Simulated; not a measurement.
# Angle-resolved view of bilayer T-NiO2, part 2 of 2

Wanted: the bands by layer, the work function or ionisation potential, and valence spectra of bilayer T-NiO2.

DFT, LDA+U, plane-wave PAW, default files, scalar-relativistic.

So far, gap on the k-mesh (eV): step 2 (the crystal that the slab is cut from) 1.35.

### Step 4. Bands by layer (continued)

Simulated valence spectra by photon energy, shown to 13 eV, since a deeper line would dwarf them at some energies; the 100 % can be that line's tail at the edge; this run's widths, added to any smearing of the DOS itself: Gaussian 0.35 eV, Lorentzian 0.2 eV. Table of intensity by binding energy, zero at the valence-band maximum; values in % of the maximum within 13 eV:

```
binding energy (eV)  21.2 eV  40.8 eV  900 eV  1486.7 eV  9251.7 eV
               -1.0     1.77     1.76   0.768      0.793       1.10
               -0.5     3.93     3.80    1.30       1.34       1.88
                0.0     21.4     19.9    4.61       4.76       7.26
                0.5     46.9     45.1    10.4       10.6       12.9
                1.0     96.3     93.7    25.6       25.8       28.7
                1.5     98.5     98.1    39.3       40.3       49.4
                2.0     81.3     81.6    41.1       42.7       60.6
                2.5     61.8     62.9    36.3       38.0       64.3
                3.0     49.7     52.9    40.6       42.0       69.3
                3.5     38.5     44.4    48.9       49.7       63.4
                4.0     50.9     62.2    83.4       83.5       73.9
                4.5     62.5     75.5    97.6       97.7       94.0
                5.0     59.2     71.2    92.7       92.5       92.1
                5.5     43.6     51.7    64.7       64.7       59.5
                6.0     39.5     47.4    60.9       61.2       56.9
                6.5     31.7     37.7    46.7       46.6       38.6
                7.0     34.5     40.0    47.1       47.3       46.0
                7.5     17.9     20.5    22.8       23.3       32.6
                8.0     3.54     4.07    4.56       4.68       6.64
                8.5     1.27     1.48    1.71       1.77       2.52
                9.0    0.801    0.942    1.10       1.17       1.86
                9.5    0.580    0.690   0.821      0.890       1.63
               10.0    0.450    0.542   0.663      0.741       1.57
               10.5    0.363    0.447   0.568      0.656       1.60
               11.0    0.301    0.382   0.511      0.613       1.71
               11.5        -    0.336   0.481      0.601       1.88
               12.0        -    0.305   0.474      0.617       2.15
               12.5        -    0.286   0.489      0.663       2.53
```

Maxima picked by a test of local sharpness, so broad peaks and shoulders can be missing; peaks within 0.45 eV of a curve's cut are left out. Valence peaks, by row:

```
photon energy (eV)  binding energy (eV)  height (% of the maximum within 13 eV)  main shell  its share (%)
              21.2                6.845                                   36.19        O 2p          87.66
              21.2                4.645                                   63.06        O 2p          86.17
              21.2                1.595                                     100        O 2p          96.94
              21.2                1.045                                   97.14        O 2p          98.24
              40.8                17.04                                   37.08        O 2s          89.06
              40.8                6.845                                   42.23        O 2p          68.91
              40.8                4.695                                   76.29        O 2p          66.35
              40.8                1.595                                     100        O 2p          90.56
              40.8                1.045                                   94.56        O 2p          94.53
               900                16.99                                   142.8        O 2s          93.32
               900                6.845                                   50.73       Ni 3d          91.91
               900                5.745                                   64.85       Ni 3d           91.4
               900                4.745                                   98.88       Ni 3d          92.85
               900                4.295                                     100       Ni 3d          92.65
               900                2.845                                   41.21       Ni 3d          81.65
               900                1.745                                   44.54       Ni 3d          74.69
              1487                17.04                                   231.3        O 2s          95.78
              1487                6.845                                   50.68       Ni 3d          89.81
              1487                5.745                                   65.22       Ni 3d          88.72
              1487                4.745                                   98.89       Ni 3d          90.62
              1487                4.295                                     100       Ni 3d          90.43
              1487                2.845                                   42.84       Ni 3d          76.66
              1487                1.745                                   45.98       Ni 3d          70.62
              9252                17.04                                    1139        O 2s          98.49
              9252                6.995                                   46.14       Ni 3d          42.86
              9252                5.795                                   61.44       Ni 3d          43.88
              9252                4.745                                     100       Ni 3d          41.78
              9252                2.795                                   72.47       Ni 4s           43.5
              9252                1.895                                   61.88        O 2s          52.49
```

From the valence-band maximum. Table of planar mean, electrostatic potential by z:

```
z (Å)  planar mean, electrostatic potential (eV)
    0                                       8.48
    1                                       8.48
    2                                       8.48
    3                                       8.48
    4                                       8.48
    5                                       8.48
    6                                       8.45
    7                                       7.37
    8                                      -8.37
    9                                      -15.0
   10                                      -1.77
   11                                       6.79
   12                                      -9.32
   13                                      -14.4
   14                                     -0.425
   15                                       8.29
   16                                       8.48
   17                                       8.48
   18                                       8.48
   19                                       8.48
   20                                       8.48
   21                                       8.48
```

The intensity has structure finer than the step of the table below, so its rows give means over 1 eV, whole bins alone (the curve runs from -21.2 to 1.38 eV). Peaks (eV: height): O K -4.6: 56.4, -1.5: 99.9; O K, E along x -4.6: 74.3, -2.7: 75.0, -1.2: 77.5; O K, E along y -4.6: 74.3, -2.7: 75.0, -1.2: 77.5; O K, E along z -5.8: 33.6, -1.6: 157; Ni L-alpha -4.6: 99.9.

Shapes are the site's partial DOS without matrix elements, which overweights lines from ligand s bands. Table of intensity by emission energy less the core level's binding energy, zero at the valence-band maximum; means over each step; values in % of the unpolarised maximum:

```
emission energy less the core level's binding energy (eV)     O K  O K, E along x  O K, E along y  O K, E along z  Ni L-alpha
                                                      -20   0.117          0.0560          0.0560           0.240       0.276
                                                      -19   0.852           0.274           0.274            2.01       0.647
                                                      -18    1.66           0.796           0.796            3.40        2.17
                                                      -17    1.42           0.612           0.612            3.04        6.16
                                                      -16   0.161           0.101           0.101           0.281        1.50
                                                      -15  0.0970          0.0911          0.0911           0.109       0.521
                                                      -14   0.107           0.107           0.107           0.106       0.475
                                                      -13   0.129           0.133           0.133           0.120       0.545
                                                      -12   0.165           0.173           0.173           0.148       0.693
                                                      -11   0.224           0.238           0.238           0.195       0.958
                                                      -10   0.335           0.361           0.361           0.283        1.47
                                                       -9   0.620           0.677           0.677           0.506        2.81
                                                       -8    5.38            6.13            6.13            3.87        11.6
                                                       -7    27.9            29.7            29.7            24.1        43.4
                                                       -6    34.8            37.0            37.0            30.4        63.3
                                                       -5    50.9            64.6            64.6            23.4        90.8
                                                       -4    45.7            59.4            59.4            18.2        81.8
                                                       -3    48.4            62.4            62.4            20.3        43.8
                                                       -2    82.1            66.1            66.1             114        35.1
                                                       -1    87.7            63.8            63.8             135        20.4
                                                        0    22.6            10.3            10.3            47.1        5.25
```

The spectra weight each projected shell by its atomic cross section (Dirac–Hartree–Slater) and angular factor, for linear light with the analyser at 0° from the polarisation. Broadening, on top of any smearing of the DOS itself: a Gaussian of 0.35 eV and a Lorentzian of 0.2 eV plus 0 times the binding energy (full widths), Fermi edge at 77 K. Each atom is damped by exp[−depth/(λ cos θ)], θ = 30° from the normal, λ from the universal curve. Curves are cut 10 eV under the photon energy, above any shell that the free atom's threshold puts out of reach, or at the lower edge of the window: 11.2 eV at 21.2 eV, 21.2 eV at 40.8 eV, 21.2 eV at 900 eV, 21.2 eV at 1486.7 eV and 21.2 eV at 9251.7 eV. A star in tables and legends marks shells that hold the states left over by the projection (0.5 % of the filled ones), a stand-in for orbitals that the files don't project on. Dipole terms alone, which is rough above 3 keV; no background, satellites or final-state effects.

How the area divides among the shells (%):

```
shell  21.2 eV  40.8 eV  900 eV  1486.7 eV  9251.7 eV
 O 2s      0.0      9.3    33.6       45.8       77.7
 O 2p     92.3     71.9     5.2        3.9        0.8
Ni 4s      0.0      0.2     1.2        2.3       13.9
Ni 3d      7.6     18.6    59.9       47.9        7.5
```

Cross sections used, in Mb an electron:

| shell | 21.2 eV | 40.8 eV | 900 eV | 1486.7 eV | 9251.7 eV |
| --- | --- | --- | --- | --- | --- |
| O 2s | - | 0.40 | 0.0034 | 9.4e-4 | 4.8e-6 |
| O 2p | 2.7 | 1.6 | 3.7e-4 | 6.3e-5 | 5.3e-8 |
| Ni 4s | 0.034 | 0.053 | 9.2e-4 | 3.6e-4 | 6.7e-6 |
| Ni 3d | 0.56 | 1.1 | 0.0038 | 6.8e-4 | 4.6e-7 |

Regions along c: top from 12.1 to 17.6 Å, middle from 9.2 to 12.1 Å. The top region's edge passes close to a layer, so the weights are only a guide.

States with weight above 0.08 nearest the zero at K of the zone, within the window kept, -7.4 to 2.2 eV (levels that the program groups as degenerate share a row):

| E (eV) | weight, total | weight, top | weight, middle | spin |
| --- | --- | --- | --- | --- |
| -2.37 | 1.00 | 0.27 | 0.49 | down |
| -2.37 | 1.00 | 0.27 | 0.49 | up |
| -1.89 | 2.00 | 0.76 | 0.55 | down |
| -1.89 | 2.00 | 0.76 | 0.55 | up |
| -1.61 | 2.00 | 0.79 | 0.47 | down |
| -1.61 | 2.00 | 0.79 | 0.47 | up |
| 1.57 | 2.00 | 0.84 | 0.39 | down |
| 1.57 | 2.00 | 0.84 | 0.39 | up |
| 1.97 | 2.00 | 0.77 | 0.53 | down |
| 1.97 | 2.00 | 0.77 | 0.53 | up |

States with weight above 0.08 nearest the zero at Γ of the zone, within the window kept, -7.4 to 2.2 eV (levels that the program groups as degenerate share a row):

| E (eV) | weight, total | weight, top | weight, middle | spin |
| --- | --- | --- | --- | --- |
| -1.15 | 1.00 | 0.47 | 0.07 | down |
| -1.15 | 1.00 | 0.47 | 0.07 | up |
| -1.14 | 1.00 | 0.47 | 0.08 | down |
| -1.14 | 1.00 | 0.47 | 0.08 | up |
| -0.98 | 2.00 | 0.58 | 0.90 | down |
| -0.98 | 2.00 | 0.58 | 0.90 | up |
| -0.88 | 2.00 | 0.59 | 0.87 | down |
| -0.88 | 2.00 | 0.59 | 0.87 | up |
| -0.20 | 1.00 | 0.23 | 0.61 | down |
| -0.20 | 1.00 | 0.23 | 0.61 | up |

The largest force component on a free atom is 0.081 eV/Å. The relaxation held a dispersion term that this run leaves out, so the two needn't agree; the term doesn't enter the levels. The starting moments died away, so the state found is non-magnetic.

### Step 5. Core levels by total-energy differences

System of this step: NiO2. The cell holds 24 atoms: 16 O and 8 Ni. Its edges and angles: a = 5.598 Å, b = 5.598 Å, c = 21.521 Å, α = 90.0°, β = 90.0°, γ = 120.0°. It derives from NiO2. How the cell was made: sheets cut from a layered crystal; 2 sheets. Regions: L1, 4 atoms (4 O); L2, 4 atoms (4 Ni); L3, 4 atoms (4 O); mid, 4 atoms (4 O); rest, 8 atoms (4 Ni and 4 O). Vacuum lies along c.

Core levels are what XPS measures. Each chosen atom gets a core hole in a self-consistent pass of its own, in a cell repeated 2×2×1 to part the hole from its images.

input.yaml reads:

```yaml
crystal:
  lattice:
    - [5.5975637303, 6.0e-10, 0.0]
    - [-2.7987818656, 4.8476323895, 0.0]
    - [0.0, 0.0, 21.5213617013]
  atoms:
    - { symbol: O, position: [0.3333333333, 0.1666666667, 0.6337876934] }
    - { symbol: O, position: [0.3333333333, 0.6666666667, 0.6337876934] }
    - { symbol: O, position: [0.8333333333, 0.1666666667, 0.6337876934] }
    - { symbol: O, position: [0.8333333333, 0.6666666667, 0.6337876934] }
    - { symbol: Ni, position: [0.0, 0.0, 0.5914280881], spin: 1.0 }
    - { symbol: Ni, position: [0.0, 0.5, 0.5914280881], spin: 1.0 }
    - { symbol: Ni, position: [0.5, 0.0, 0.5914280881], spin: 1.0 }
    - { symbol: Ni, position: [0.5, 0.5, 0.5914280881], spin: 1.0 }
    - { symbol: O, position: [0.1666666667, 0.3333333333, 0.5492516498] }
    - { symbol: O, position: [0.1666666667, 0.8333333333, 0.5492516498] }
    - { symbol: O, position: [0.6666666667, 0.3333333333, 0.5492516498] }
    - { symbol: O, position: [0.6666666667, 0.8333333333, 0.5492516498] }
    - { symbol: O, position: [0.3333333333, 0.1666666667, 0.4507483502] }
    - { symbol: O, position: [0.3333333333, 0.6666666667, 0.4507483502] }
    - { symbol: O, position: [0.8333333333, 0.1666666667, 0.4507483502] }
    - { symbol: O, position: [0.8333333333, 0.6666666667, 0.4507483502] }
    - { symbol: Ni, position: [0.0, 0.0, 0.4085719119], spin: 1.0 }
    - { symbol: Ni, position: [0.0, 0.5, 0.4085719119], spin: 1.0 }
    - { symbol: Ni, position: [0.5, 0.0, 0.4085719119], spin: 1.0 }
    - { symbol: Ni, position: [0.5, 0.5, 0.4085719119], spin: 1.0 }
    - { symbol: O, position: [0.1666666667, 0.3333333333, 0.3662123066] }
    - { symbol: O, position: [0.1666666667, 0.8333333333, 0.3662123066] }
    - { symbol: O, position: [0.6666666667, 0.3333333333, 0.3662123066] }
    - { symbol: O, position: [0.6666666667, 0.8333333333, 0.3662123066] }
magnetization:
  spin_polarized: true
kpoints:
  mp_grid: { grid: [6, 6, 1] }
scf:
  occupations: { method: fermi_dirac, width: 0.02 }
  n_extra_bands: 8
hamiltonian:
  xc: lda
  pseudopotentials: { kind: paw }
  hubbard: [{ species: Ni, l: d, u_eff: 6.2 }]
output:
  forces: true
  write_potential: true
  volumetric_format: []
  core_levels: { shells: { Ni: "2p", O: "1s" }, counted_from: conduction_bottom }
```

On the command line:

```sh
$ dft run input.yaml --threads 4 --pin off --max-ram 12288MiB --backend cpu --events-out ev --progress --plain --runs-dir out
```

The job ended after 7.9 min (4 threads of Arm Neoverse V2, shared host; peak memory 2.4 GiB).

The run ended with an error after its SCF loop had closed; no result of it is taken.

The program's message: “Error: core levels: 1 of 3 not solved. The first is O 0 1s: the cell with the hole has a total moment of 1.0 μ_B and an absolute one of 3.6, the run without it 0.0 and 0.0, a larger change than a hole …”

### Step 6. Summary of results

```json
{
  "ionisation potential": "8.48 eV",
  "electron affinity (Kohn–Sham)": "7.33 eV"
}
```

What this shows: The valence top of bilayer T-NiO2 lies 8.48 eV below the vacuum and the lowest empty level 7.33 eV. At 21.2 eV the valence spectrum has its highest listed peaks within 10.8 eV at 1.0 eV (O 2p), 1.6 eV (O 2p), 4.6 eV (O 2p) and 6.8 eV (O 2p). At 1486.7 eV the valence spectrum has its highest listed peaks within 13 eV at 1.7 eV (Ni 3d), 4.3 eV (Ni 3d), 4.7 eV (Ni 3d), 5.7 eV (Ni 3d) and 6.8 eV (Ni 3d), and the deeper O 2s line at 17.0 eV is higher still. The shell named is the one with most of the intensity, cross sections included, not always the one with most states there. In the main run, from 1486.7 eV towards hard X-rays the O 2s share grows by 32 points, as its cross section falls more slowly with photon energy than those of the shells it gains on. The structure comes from a computed Materials Project entry, not from a measurement. The in-plane lattice is the parent's, not this functional's own, and band edges are sensitive to such strain. Where the k-mesh misses a band edge that the path finds, ionisation potential and affinity are moved to the path's edges (step: bands). The affinity uses the Kohn–Sham gap, which is too small, so the true affinity is lower and the true ionisation potential usually higher.

[Logs are printed without paths, hosts, clocks, repeated set-up lines and the standing remarks that a program may print on its own settings, such as how far it seeks lower states.]

[Hosts, paths, dates, database ids (printed as entryN), source tags and the programs' standing remarks are cut or masked in the printed files.]

[Maps of the electrostatic potential energy from the program leave out the sawtooth potential of an applied field or a dipole correction, so their vacuum need not be flat; work functions include it.]
